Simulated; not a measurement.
# The complex Zn_Al-H in AlP (F-43m) at charge 0, part 2 of 2

Wanted: the geometry of Zn_Al-H at charge 0 in AlP (F-43m), and the states that it brings. We take a cell of 64 host atoms with 1 Zn put on a site of the host and 1 H added.

Plane-wave PAW DFT, PBE; relaxation and single points of a defect supercell.

So far. Step 2 (Geometry, PBE): Neighbours of the added atoms: H65: P8 1.42, Zn57 1.96, Al34 3.02 Å.

## 3. Single point

Level of this step: plane-wave PAW DFT, PBE; single point of a neutral defect supercell on the structure relaxed with PBE.

Defect states can disperse in a cell of this size, so the energy is taken again at a 2×2×2 shifted mesh, on the relaxed structure. This run also reports how far each state near the gap is spread.

The sampling is now a 2×2×2 shifted mesh.

q0.point/input.yaml

```yaml
crystal:
  checkpoint: "../q0.relax_smeared.run"
  host: checkpoint
basis:
  ecutwfc: 420
  xc_grid: 2
hamiltonian:
  xc: pbe
kpoints:
  mp_grid: { grid: [2, 2, 2], shift: [0.5, 0.5, 0.5] }
scf:
  occupations: { method: fermi_dirac, width: 0.01 }
  max_iter: 80
output:
  forces: true
  eigenvalues: true
  charged_corrections:
    epsilon: 8.12
    static_epsilon: 10.38
    defect_position: [0.5, 0.5, 0.5]
  eigenstates: { localisation: true }
  populations: true
  band_densities: [{ bands: [v1, v1] }, { bands: [c1, c1] }]
  write_density: true
  write_potential: true
  volumetric_format: npy
checkpoint:
  read: "../q0.relax_smeared.run"
  write: "../q0.point.run"
  compress: false
  write_wavefunctions: false
  write_every: 100000
```

The run is started by

```
$ dft run input.yaml --threads 4 --pin off --max-ram 7536MiB --backend cpu --events-out ev --progress --plain --runs-dir out
```

Numbers of over 12 decimals in the logs are rounded to 6 here.

Log:

```text
[...]
crystal.checkpoint: the structure is that of <dir>, a `relax` run, at its step 10: its result, under pbe at a charge of 0 e; 65 atoms read, 0 with a starting moment; crystal.structure_sha256 for this input is
[...]
Crystal: 65 atoms, lattice volume = 1336.253 Å³
Basis set: ecut = 420 eV, 26001 PW (Γ), exchange–correlation on 150×150×150 points (8 copies of the dense FFT grid, shifted against one another)
Bands: 198, of which v1, the nominal top of the filled ones, is band 133 counted from 1 (132 counted from 0)
Symmetry: 1 space group operations
[...]
k-points: 4 of 8 (time reversal used)
[...]
iter 1 solved again at ethr=2.98e-5 eV; its pass at ethr=3.10e-3 eV (dr2=7.92e-2 eV) is discarded
[...]
SCF iter   7: F=-44218.308438 eV  HF=-44218.308438 eV  |F-HF|=2.77e-8  |Δ(HF+E_count)|=   1.06e-6  Δρ=1.64e-6  dr2=4.34e-8  ethr=3.76e-11  ⟨swp⟩=12.8  Hψ=6660  notcnv=0
SCF 1 converged in 7 iterations: F = -44218.308438 eV  dr2 = 4.34e-8
[...]
SCF converged after 7 iterations
Free energy (F): -44218.308438 eV
[...]
Internal energy: -44218.308438 eV  (E = F + TS)
E sigma→0 (E₀):  -44218.308438 eV
Fermi energy:    5.787806 eV
[...]
--- Forces (eV/Å), atoms counted from 1 ---
  atom   1  Al     0.00241759     0.00237128    -0.00186781
  atom   2  Al     0.01001486     0.00129814    -0.00205878
  [... 5 atoms left out ...]
  atom   8  P     -0.03248602    -0.03203834     0.03157207
  [... 19 atoms left out ...]
  atom  28  Al    -0.00372892    -0.00413355    -0.00271530
  [... 2 atoms left out ...]
  atom  31  P      0.00989285    -0.02710938     0.02693854
  [... 12 atoms left out ...]
  atom  44  Al     0.00237265    -0.00391588     0.00341372
  [... 1 atom left out ...]
  atom  46  P     -0.02719289    -0.02722359    -0.01072482
  [... 3 atoms left out ...]
  atom  50  Al    -0.00403804    -0.00370693    -0.00265919
  atom  51  Al     0.00233681    -0.00352892     0.00452318
  [... 1 atom left out ...]
  atom  53  P     -0.02733028     0.01007274     0.02695189
  [... 3 atoms left out ...]
  atom  57  Zn    -0.03179623    -0.03223222     0.03399232
  [... 7 atoms left out ...]
  atom  65  H      0.09465488     0.09481710    -0.09485388
  max |Σ_I F_I| component: 4.91e-6 eV/Å
--- Band table (eV) ---
[...]
[... further k-points left out ...]
--- Löwdin populations: 65 sites ---
  site symbol       q [e]
     0     Al      2.6029
     1     Al      2.6030
  [... 5 atoms left out ...]
     7      P      5.1151
  [... 19 atoms left out ...]
    27     Al      2.6065
  [... 2 atoms left out ...]
    30      P      5.5710
  [... 12 atoms left out ...]
    43     Al      2.6065
  [... 1 atom left out ...]
    45      P      5.5709
  [... 3 atoms left out ...]
    49     Al      2.6065
    50     Al      2.6065
  [... 1 atom left out ...]
    52      P      5.5709
  [... 3 atoms left out ...]
    56     Zn     10.7700
  [... 7 atoms left out ...]
    64      H      1.0633
  spilling = 0.007707 (of n_electrons = 266.000000)
--- Band densities, each state counted as filled ---
  window                                       electrons  max residual (eV)  cut levels
  bands: [v1, v1]                               2.000000             1.1e-9           1
  bands: [c1, c1]                               2.000000             7.1e-5           0
```

It took 84 s on 4 threads of Arm Neoverse V1, shared host; peak memory 4.5 GiB.

Under PBE at a 2×2×2 shifted mesh the largest force component on this structure is 0.09 eV/Å.

From eigenstates.tsv, first k-point; energies on the run's zero. The participation number counts the atoms that a state is spread over, of 65; bands count from 0.

| spin | band | energy (eV) | occupation | participation | largest share on | share |
| --- | --- | --- | --- | --- | --- | --- |
| both | 127 | 4.242 | 2.00 | 40.5 | P39 | 0.07 |
| both | 128 | 4.383 | 2.00 | 44.9 | P29 | 0.03 |
| both | 129 | 4.460 | 2.00 | 38.6 | P31 | 0.06 |
| both | 130 | 4.461 | 2.00 | 38.5 | P46 | 0.07 |
| both | 131 | 4.744 | 2.00 | 37.9 | P31 | 0.07 |
| both | 132 | 4.744 | 2.00 | 37.9 | P46 | 0.08 |
| both | 133 | 6.826 | 0.00 | 59.8 | Zn57 | 0.04 |
| both | 134 | 6.964 | 0.00 | 60.6 | Al3 | 0.03 |
| both | 135 | 6.964 | 0.00 | 60.6 | Al2 | 0.02 |
| both | 136 | 7.476 | 0.00 | 44.0 | P8 | 0.07 |
| both | 137 | 7.611 | 0.00 | 60.0 | Al59 | 0.03 |

Under PBE at the first k-point of a 2×2×2 shifted mesh, the highest filled state is spread over 38 of 65 atoms, and the lowest empty one, 2.08 eV above it, is spread over 60 of 65 atoms.

Valence electrons by atom (Löwdin), nearest atoms first, with the excess over far atoms of the same element, which can also hold differences between inequivalent host sites (the log counts sites from 0):

| atom | distance from the centre (Å) | electrons | excess |
| --- | --- | --- | --- |
| Zn57 | 0.63 | 10.770 | - |
| H65 | 1.33 | 1.063 | - |
| P53 | 2.45 | 5.571 | 0.232 |
| P46 | 2.46 | 5.571 | 0.232 |
| P31 | 2.46 | 5.571 | 0.232 |
| P8 | 2.75 | 5.115 | -0.224 |
| Al51 | 3.89 | 2.606 | 0.003 |
| Al50 | 3.89 | 2.606 | 0.003 |

Smooth density of the highest filled band in the ac plane at fractional y = 0.500, through the centre, with atoms of Al and Zn within 0.45 Å of it.

Ten steps, logarithmic in the rise over the least value, from '_' (0.00 × 1e-2 Å⁻³) to '@' (1.44 × 1e-2 Å⁻³), each cell a mean:
```
..--====--..________..........__..----::::..______......::....
==++++++==--::....::------::..__::--====--::....::----::....::
--======++++==--::--==++==--::__..--========::::==++++++--....
..::--==++**++======++++==--::____::--==++==----++******==::__
____..--++**++==--======--::..______::--====--::++****++==::__
____..::--==--....::----..____________..----::..::====--::..__
______....::....::++++++--::......::::..........::----::..____
__..::--::::::--==******++++==--==++++++--::..::==++++==--::..
..--======--::::==++**************######**--..::--==++++==--::
::====++==--::....--++**######%%%%######**==::__..::--======--
::--====--::..__..::==++****##%%@@@@####**==::______..::----::
__..::::....______..--==++++==--%%@@%%##++--..________......__
..::----::..________..::::--::..==######++--..____..........__
::--======--::______....__..::==++######**==::....::----::::..
..--========--....::::::..__::==++**####**++==::::========::..
__..::--====--::::------::....::==++++******++----==++++==::..
____..::--==--::::--==--::____..::----==++**++----======--..__
______..::--::__..::::::..________....--====::....--==--..____
________....____..::--::::..________....::::....--++++==::..__
....::::..____..----====----::__..::----::::::--++****++==::..
::--====--..__..::--========--..::--====--::..--==++++++==--::
==++++++==::..__..::--======--::--==++====::....::----==++++==
--==++++==::..______..::--==--..::======--..______..::==++++==
..::==--::..__________..::::..__..::--::..__________..--==--..
```
Columns run along a (11.0 Å), rows up along c (11.0 Å). Atoms in or near the plane, at fractional coordinates: Al at (0.00, 0.00), Al at (0.24, 0.24), Al at (0.00, 0.50), Al at (0.25, 0.75), Al at (0.50, 0.00), Al at (0.75, 0.25), Zn at (0.53, 0.53), Al at (0.75, 0.75).

Smooth density of the lowest empty band in the ac plane at fractional y = 0.500, through the centre, with atoms of Al and Zn within 0.45 Å of it.

Values in units of 1e-3 Å⁻³, 13 rows by 16 columns, each cell a mean:
```
0.8 0.7 0.4 0.4 0.4 0.4 0.6 0.6 0.8 0.7 0.4 0.4 0.4 0.5 0.6 0.7
1.1 1.0 1.0 1.0 0.6 0.2 0.2 0.6 1.1 1.1 1.2 1.3 0.7 0.3 0.2 0.6
0.5 0.4 0.6 0.8 0.5 0.5 0.4 0.4 0.4 0.5 0.7 1.0 0.6 0.6 0.4 0.4
0.6 1.4 2.8 2.1 0.5 1.0 0.8 0.3 0.7 1.8 3.1 2.1 0.6 1.5 0.9 0.4
1.6 3.6 4.7 3.4 0.9 0.8 1.1 0.3 1.8 5.4 6.5 3.7 0.8 1.0 1.0 0.4
2.4 4.2 2.8 1.3 0.4 0.9 2.3 2.3 2.0 4.3 4.4 1.8 0.4 0.8 1.2 0.7
0.6 1.2 0.6 0.4 0.3 0.7 3.2 7.4 4.4 1.2 0.7 0.4 0.4 0.6 1.0 0.6
1.3 1.0 0.8 0.8 0.6 0.3 1.2 3.8 4.0 1.9 0.8 0.6 0.5 0.3 0.3 0.7
0.7 0.8 1.0 1.3 1.1 0.6 0.3 0.6 0.9 0.9 0.8 1.0 0.7 0.3 0.3 0.5
0.4 0.6 1.3 0.7 0.6 1.2 0.7 0.4 0.4 0.6 1.4 0.8 0.4 0.9 0.6 0.4
0.9 2.5 4.6 3.3 0.8 1.2 1.0 0.3 0.8 2.4 4.3 3.4 0.8 1.0 0.8 0.3
2.3 4.2 4.1 2.4 0.6 0.8 1.1 0.5 2.2 4.3 4.1 2.2 0.6 0.7 1.0 0.5
1.3 2.8 1.6 0.7 0.4 0.7 1.3 0.7 1.3 3.0 1.7 0.7 0.4 0.7 1.3 0.7
```
Columns run along a (11.0 Å), rows up along c (11.0 Å). Atoms in or near the plane, at fractional coordinates: Al at (0.00, 0.00), Al at (0.24, 0.24), Al at (0.00, 0.50), Al at (0.25, 0.75), Al at (0.50, 0.00), Al at (0.75, 0.25), Zn at (0.53, 0.53), Al at (0.75, 0.75).

Electrostatic potential energy in the ac plane at fractional y = 0.500, through the centre, with atoms of Al and Zn within 0.45 Å of it. With pseudopotentials it is smooth inside the atoms' cores, unlike the true potential.

Ten even steps from '_' (-13 eV) to '@' (10 eV), each cell a mean:
```
--..::##@@@@@@@@@@@@@@@@##::..--::__==%%@@@@@@@@@@@@@@%%++__::
..--**%%@@@@@@@@@@@@@@@@%%**--..::==##%%@@@@@@@@@@@@@@%%##==::
####%%%%@@@@@@%%%%@@@@%%%%%%######%%%%%%@@@@%%%%%%@@@@%%%%%%##
@@@@@@@@%%%%**++++**##%%@@@@@@@@@@@@@@@@%%##++==++##%%%%@@@@@@
@@@@@@@@%%++........++%%@@@@@@@@@@@@@@%%##--......::##%%@@@@@@
@@@@@@@@##--..++++..::##@@@@@@@@@@@@@@%%**__--++--__++%%@@@@@@
@@@@@@@@%%==__----__--##@@@@@@@@@@@@@@%%**....--::..**%%@@@@@@
@@@@@@@@%%##==::::--**%%@@@@@@@@@@@@@@%%%%++--::::++##%%@@@@@@
%%@@@@%%%%%%%%####%%%%@@@@@@@@%%%%%%%%%%%%%%######%%%%%%@@@@%%
++**##%%@@@@@@@@@@@@@@@@@@%%##--....==##%%@@@@@@@@@@@@%%%%##++
....==##@@@@@@@@@@@@@@@@@@%%--________**%%@@@@@@@@@@@@%%**::..
++::..**%%@@@@@@@@@@@@@@@@%%--________**@@@@@@@@@@@@@@%%==__==
--..::##%%@@@@@@@@@@@@@@@@%%**--....++%%@@@@@@@@@@@@@@%%++..::
..--**%%@@@@@@@@@@@@@@@@@@%%%%%%##%%%%@@@@@@@@@@@@@@@@%%##==::
####%%%%@@@@@@@@@@@@@@@@@@@@@@@@@@@@@@@@@@@@@@%%%%@@@@%%%%%%##
@@@@@@@@%%%%##****##%%@@@@@@@@@@@@@@@@@@%%##++++++##%%%%@@@@@@
@@@@@@@@%%++......::**%%@@@@@@@@@@@@@@@@##--......--##%%@@@@@@
@@@@@@@@##::..====__==%%@@@@@@@@@@@@@@%%**__--++--__++%%@@@@@@
@@@@@@@@##::..==--__==%%@@@@@@@@@@@@@@%%**....--::..**%%@@@@@@
@@@@@@@@%%++::....--##%%@@@@@@@@@@@@@@%%%%++::..::++##%%@@@@@@
%%@@@@@@%%%%##****##%%%%@@@@@@%%%%@@@@%%%%%%######%%%%%%@@@@@@
++**##%%@@@@@@@@@@@@@@@@%%##**++++##%%%%@@@@@@@@@@@@@@%%%%##++
....==##@@@@@@@@@@@@@@@@##==......::**%%@@@@@@@@@@@@@@%%**::..
++::..**%%@@@@@@@@@@@@%%**::..++==__==%%@@@@@@@@@@@@@@%%==__==
```
Columns run along a (11.0 Å; values clipped at the 3rd and 97th percentile), rows up along c (11.0 Å). Atoms in or near the plane, at fractional coordinates: Al at (0.00, 0.00), Al at (0.24, 0.24), Al at (0.00, 0.50), Al at (0.25, 0.75), Al at (0.50, 0.00), Al at (0.75, 0.25), Zn at (0.53, 0.53), Al at (0.75, 0.75).

## 4. Summary of results

```
charge                                                                 : 0
total moment                                                           : none, the run has no spin polarisation
energy gained in the first finished relaxation of this state as set up : 8.40 eV, from the start as set up
largest displacement from the places given at the start                : 0.63 Å
atoms nearest to the centre                                            : Zn 0.63, H 1.33, P 2.45, P 2.46, P 2.46, P 2.75 Å
highest filled state at the first k-point                              : spread over 38 of 65 atoms
lowest empty state at the first k-point                                : 2.08 eV above it, spread over 60 of 65 atoms
```

In words: At charge 0 the cell relaxes by 8.40 eV from its start (a figure that depends in part on that start) in its first finished relaxation; after the last one (PBE) atoms stand up to 0.63 Å from the places given at the start; at the first k-point the highest filled state is spread over 38 of 65 atoms and the lowest empty one lies 2.08 eV above it. place-levels (PBE) holds charge 0 at 0 μB. The energy fell by 8.397 eV from the randomly displaced start; against the sites as typed, Zn57 ends farthest off, by 0.63 Å, once the mean shift is taken out. Keep in mind: PBE makes the gap too small and tends to spread out bound carriers.

[Logs are printed without paths, hosts, clocks, repeated set-up lines and the standing remarks that a program may print on its own settings, such as how far it seeks lower states.]

[Hosts, paths, dates, database ids (printed as entryN), source tags and the programs' standing remarks are cut or masked in the printed files.]

[A defect's name tells the site on which it was built; relaxed atoms can leave that site.]

[For some hosts the program warned that the k-mesh of the response run may be too coarse for force constants and the static dielectric constant; such warnings are not shown here.]
